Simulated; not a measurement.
# MgO (Fm-3m): Sn_Mg, q = −1, part 2 of 2

Wanted: the geometry of Sn_Mg at charge −1 in MgO (Fm-3m), and the states that it brings. We take a cell of 54 host atoms with 1 Mg taken out and 1 Sn put in.

Plane-wave PAW DFT, r2SCAN; relaxation and single points of a defect supercell at fixed charge in a uniform background.

So far: The structure; Relaxation, r2SCAN.

### Step 3. Single point

Level of this step: plane-wave PAW DFT, r2SCAN; single point of a charged defect supercell on the structure relaxed with r2SCAN; PAW set soft_1.

The relaxed structure is kept and the sampling changed to a 2×2×2 shifted mesh. This run also reports how far each state near the gap is spread, and the spin density at the nuclei.

The sampling is now a 2×2×2 shifted mesh.

File qm1_M1.point/input.yaml:

```yaml
crystal:
  checkpoint: "../qm1_M1.relax.run"
  host: checkpoint
total_charge: -1
basis:
  ecutwfc: 500
  xc_grid: 2
hamiltonian:
  xc: r2scan
  pseudopotentials: { kind: paw, paw: { folder: soft_1 } }
kpoints:
  mp_grid: { grid: [2, 2, 2], shift: [0.5, 0.5, 0.5] }
magnetization:
  spin_polarized: true
  initial_magnetization: 1
  spin_locking: { lock_magnetization: hard }
scf:
  occupations: { method: fermi_dirac, width: 0.01 }
  max_iter: 100
output:
  forces: true
  eigenvalues: true
  charged_corrections:
    epsilon: 3.24
    static_epsilon: 10.37
    defect_position: [0.666667, 0.666667, 0.333333]
  eigenstates: { localisation: true }
  populations: true
  efg: {}
checkpoint:
  read: "../qm1_M1.relax.run"
  write: "../qm1_M1.point.run"
  compress: false
  write_wavefunctions: false
  write_every: 100000
```

The run is started by

```sh
> dft run input.yaml --threads 4 --pin off --max-ram 7536MiB --backend cpu --events-out ev --progress --plain --runs-dir out
```

Numbers of over 12 decimals in the logs are rounded to 6 here.

The log of the run:

```text
[...]
crystal.checkpoint: the structure is that of <dir>, a `relax` run, at its step 9: its result, under r2scan at a charge of -1 e; 54 atoms read, 0 with a starting moment; crystal.structure_sha256 for this input is
Sn: output.efg is read without spin–orbit coupling, which moves field gradients at and beside such atoms by some per cent and up to a factor of two; PAW files take it under magnetization.noncollinear and magnetization.spin_orbit
[...]
Crystal: 54 atoms, lattice volume = 502.776 Å³
Basis set: ecut = 500 eV, 12675 PW (Γ), exchange–correlation on 144×144×144 points (8 copies of the dense FFT grid, shifted against one another)
Bands: 273, of which v1, the nominal top of the filled ones, is band 219 counted from 1 (218 counted from 0)
Symmetry: 1 space group operations
[...]
k-points: 4 of 8 (time reversal used)
[...]
Stability of the state it starts from, as read at its close in the collinear treatment: not read, because the mixer in use, unlike msr1, does not test its closes by its own steps (another_mixer); its run was given moments
Starting moments: Σ|m| = 1 μB on 54 of 54 sites; this step starts from the density that it was given
[...]
SCF iter  10: F=-71545.172009 eV  HF=-71545.172009 eV  |F-HF|=1.89e-10  |Δ(HF+E_count)|=   2.66e-8  Δρ=1.01e-6 (↑1.01e-6 ↓9.23e-7)  dr2=1.28e-8  dr2_τ=2.15e-10  dr2_m=1.57e-10  M=1.000 μB ∫|m|=1.119 μB  ethr=1.80e-11  ⟨swp⟩=3.0  Hψ=4880  notcnv=0
SCF 1 converged in 10 iterations: F = -71545.172009 eV  dr2 = 1.28e-8
[...]
this state was not tested for a lower state beside it, because the mixer in use, unlike msr1, does not test its closes by its own steps (another_mixer; see scf.mixing.algorithm and scf.lower_state_search)
SCF converged after 10 iterations
Magnetization: 1.0000 μB (219.0000 up, 218.0000 down)
Absolute magnetization: 1.1231 μB (∫|ρ↑−ρ↓|, with the PAW one-centre terms)
[...]
Per-site moments (μB) at R_I (Å): [(0.000814022, 0.791170), (0.00307764, 0.856357), (0.000486631, 0.864674), [... 51 left out ...]
Free energy (F): -71545.172009 eV
[...]
Internal energy: -71545.172009 eV  (E = F + TS)
E sigma→0 (E₀):  -71545.172009 eV
Fermi energy:    14.211919 (↑ 14.336621, ↓ 13.064763) eV
[...]
--- Forces (eV/Å), atoms counted from 1 ---
  atom   1  Mg     0.00137669     0.00159519    -0.04765914
  atom   2  O      0.00256790     0.00156436    -0.00196840
  [... 25 atoms left out ...]
  atom  28  O      0.04426247     0.04943941    -0.24257134
  [... 3 atoms left out ...]
  atom  32  O      0.04912379    -0.23985688     0.04947193
  atom  33  Mg    -0.03074439     0.07011254     0.06889571
  atom  34  O      0.24080385    -0.04703743    -0.04534652
  [... 4 atoms left out ...]
  atom  39  Mg    -0.07058544     0.03149941    -0.06879817
  [... 4 atoms left out ...]
  atom  44  O     -0.24468548     0.04981614     0.04407906
  [... 1 atom left out ...]
  atom  46  O     -0.04834515     0.24217313    -0.04955089
  [... 2 atoms left out ...]
  atom  49  Mg     0.06925455     0.07129920    -0.03031355
  atom  50  O     -0.04679353    -0.04768021     0.24293820
  atom  51  Sn     0.00102513    -0.00006340     0.00030533
  [... 3 atoms left out ...]
  max |Σ_I F_I| component: 2.45e-2 eV/Å
--- PAW observables at the nuclei: V_zz in 10²¹ V/m², potentials from the cell's mean, atoms counted from 1 ---
  [... 54 lines on atoms farther from the defect left out ...]
  atom  28  O  V_zz =    -2.820287   η = 0.1849   by run symmetry: allowed
            electrostatic potential = -625.480207 V   contact ρ = 2155.242040 e/Å³   contact ρ_s (e/Å³): all electrons +0.909293, valence +0.965329
  [... 6 lines on atoms farther from the defect left out ...]
  atom  32  O  V_zz =    -2.806516   η = 0.1888   by run symmetry: allowed
[...]
atom  33  Mg V_zz =    -0.350324   η = 0.8450   by run symmetry: allowed
[...]
atom  34  O  V_zz =    -2.825693   η = 0.1836   by run symmetry: allowed
[...]
atom  39  Mg V_zz =    -0.357374   η = 0.8146   by run symmetry: allowed
[...]
atom  44  O  V_zz =    -2.814806   η = 0.1838   by run symmetry: allowed
[...]
atom  46  O  V_zz =    -2.807327   η = 0.1873   by run symmetry: allowed
[...]
atom  49  Mg V_zz =    -0.349990   η = 0.8422   by run symmetry: allowed
[...]
atom  50  O  V_zz =    -2.813511   η = 0.1842   by run symmetry: allowed
[...]
atom  51  Sn V_zz =   -45.924773   η = 0.0002   by run symmetry: allowed
[...]
--- Charged-cell corrections in eV (Makov–Payne, q = -1.000 e, ε = 3.240 of the electrons, 10.370 with the ions) ---
[...]
E_corr1          = +0.807157  (monopole, q²α_M/2εL)
  F Makov-Payne    = n/a  (the rows are of the electrons' constant alone; dft place-levels tells what screens the charge)
[...]
--- Band table (eV; the first three rows and the last of 8) ---
[...]
[... further k-points left out ...]
--- Löwdin populations: 54 sites ---
  site symbol       q [e]    m [muB]
     0     Mg      8.4361     0.0013
     1      O      7.4325     0.0022
  [... 25 atoms left out ...]
    27      O      7.3323     0.0440
  [... 3 atoms left out ...]
    31      O      7.3321     0.0438
    32     Mg      8.4436     0.0089
    33      O      7.3325     0.0441
  [... 4 atoms left out ...]
    38     Mg      8.4436     0.0089
  [... 4 atoms left out ...]
    43      O      7.3320     0.0442
  [... 1 atom left out ...]
    45      O      7.3320     0.0438
  [... 2 atoms left out ...]
    48     Mg      8.4436     0.0089
    49      O      7.3321     0.0440
    50     Sn     13.8469     0.5576
  [... 3 atoms left out ...]
  spilling = 0.008551 (of n_electrons = 437.000000)
```

Elapsed: 2.9 min, on 4 threads of Arm Neoverse V1, shared host; peak memory 4 GiB; 11 min of CPU time.

Under r2SCAN at a 2×2×2 shifted mesh the largest force component on this structure is 0.24 eV/Å, so it isn't at rest in these settings.

States next to the filling edge at the first k-point, on the run's own zero (eigenstates.tsv). The participation number counts the atoms that a state is spread over, of 54; bands count from 0.

```
spin  band  energy (eV)  occupation  participation  largest share on  share
down   212        7.719        1.00           19.1               O32   0.08
down   213        7.897        1.00           13.5               O32   0.14
down   214        7.899        1.00           13.4               O34   0.12
down   215        8.081        1.00           25.9               O46   0.06
down   216        8.081        1.00           25.8               O12   0.06
down   217       11.465        1.00            6.6              Sn51   0.32
down   218       14.454        0.00           43.9              Sn51   0.08
down   219       15.137        0.00           17.0              Sn51   0.20
down   220       15.351        0.00           10.0              Sn51   0.26
down   221       15.355        0.00           10.0              Sn51   0.26
down   222       16.402        0.00           49.7               O26   0.03
  up   213        7.833        1.00           16.3               O32   0.11
  up   214        7.834        1.00           16.1               O12   0.10
  up   215        8.046        1.00           27.1               O42   0.05
  up   216        8.047        1.00           27.0               O12   0.06
  up   217       11.068        1.00            7.1              Sn51   0.30
  up   218       13.713        1.00           11.3              Sn51   0.24
  up   219       14.704        0.00           49.0              Sn51   0.06
  up   220       15.206        0.00            9.7              Sn51   0.27
  up   221       15.211        0.00            9.7              Sn51   0.27
  up   222       16.330        0.00           48.7               O26   0.03
  up   223       16.783        0.00           46.3               O26   0.04
```

Under r2SCAN at the first k-point of a 2×2×2 shifted mesh, the highest filled state is spin up, spread over 11 of 54 atoms, and the lowest empty one, 0.74 eV above it, is spin down, spread over 44 of 54 atoms.

Valence electrons by atom (Löwdin), nearest atoms first, with the excess over far atoms of the same element, which can also hold differences between inequivalent host sites (the log counts sites from 0):

```
atom  distance from the centre (Å)  electrons  excess
Sn51                          0.01     13.847       -
 O32                          2.33      7.332  -0.100
 O50                          2.34      7.332  -0.100
 O44                          2.34      7.332  -0.100
 O34                          2.34      7.332  -0.099
 O28                          2.34      7.332  -0.099
 O46                          2.34      7.332  -0.100
Mg49                          2.96      8.444   0.006
```

The largest moments in the atoms' spheres: Sn51 0.09, O44 0.05, O34 0.05, O28 0.05, O50 0.05, O46 0.05 μB.

Isotropic hyperfine couplings from the contact spin densities (Fermi contact term with core polarisation, no dipolar part), the largest:

```
atom  isotope  distance from the centre (Å)  contact spin density (e/Å³)  A (MHz)
Sn51    119Sn                          0.01                        -5.05   1254.0
 O44      17O                          2.34                        0.913    -82.0
 O34      17O                          2.34                        0.912    -81.9
 O50      17O                          2.34                        0.911    -81.8
 O28      17O                          2.34                        0.909    -81.7
 O46      17O                          2.34                        0.903    -81.1
 O32      17O                          2.33                        0.902    -81.0
 O26      17O                          3.64                        0.455    -40.9
 O52      17O                          3.64                        0.453    -40.6
Mg45     25Mg                          2.96                        0.219     -8.9
```

From the caveats of place-levels on the r2SCAN run of this state at a 2×2×2 shifted mesh, each cut to its opening words:

- charge −1 (1 μB): a band-filling correction moves a carrier to the host's band edge, which changes its energy by -0.383 eV
- charge −1 (1 μB): its alignment with the host at atomic sites is doubtful: the cell is too small to show whether the defect's potential has decayed: take a larger one
- charge −1 (1 μB): flagged: stability check not made

### Step 4. Summary of results

| Item | Value |
| --- | --- |
| charge | −1 |
| total moment | 1.00 μB, locked in the input |
| energy gained in the first finished relaxation of this state as set up | 3.45 eV, from the randomly displaced start |
| largest displacement from the ideal sites | 0.26 Å |
| neighbours of Sn51 | O 2.34, O 2.34, O 2.34, O 2.34, O 2.34, O 2.34 Å |
| move of Sn51 off its site | 0.00 Å |
| highest filled state at the first k-point | spin up, spread over 11 of 54 atoms |
| lowest empty state at the first k-point | 0.74 eV above it, spin down, spread over 44 of 54 atoms |

In words: At charge −1 the cell relaxes by 3.45 eV from its start (a figure that depends in part on that start) in its first finished relaxation; after the last one (r2SCAN) atoms stand up to 0.26 Å from the ideal sites; at the first k-point the highest filled state is spread over 11 of 54 atoms and the lowest empty one lies 0.74 eV above it. place-levels (r2SCAN) holds charge −1 at 1 μB, and puts (0/−1) at 6.18 eV (with band filling) above the valence top, with a gap of 5.68 eV. The energy fell by 3.449 eV from the randomly displaced start; against the sites as typed, O34 ends farthest off, by 0.26 Å, once the mean shift is taken out. Against a neutral run at the same places, place-levels reads the difference in charge as narrow (0.99 Å where it is widest against the cell, wide from 1.26 Å); the carrier so read can be that of either run. Under r2SCAN at a 2×2×2 shifted mesh, the place-levels run that reads this state adds a band-filling term of -0.38 eV, which it does where it finds carriers beyond a band edge of the host. Keep in mind: the images are only 8.9 Å apart; r2SCAN makes the gap too small and tends to spread out bound carriers; spin–orbit coupling, which can matter with heavy atoms, is left out; force components of up to 0.24 eV/Å remain in a run at the final settings.

[Logs are printed without paths, hosts, clocks, repeated set-up lines and the standing remarks that a program may print on its own settings, such as how far it seeks lower states.]

[Hosts, paths, dates, database ids (printed as entryN), source tags and the programs' standing remarks are cut or masked in the printed files.]

[A defect's name tells the site on which it was built; relaxed atoms can leave that site.]

[For some hosts the program warned that the k-mesh of the response run may be too coarse for force constants and the static dielectric constant; such warnings are not shown here.]
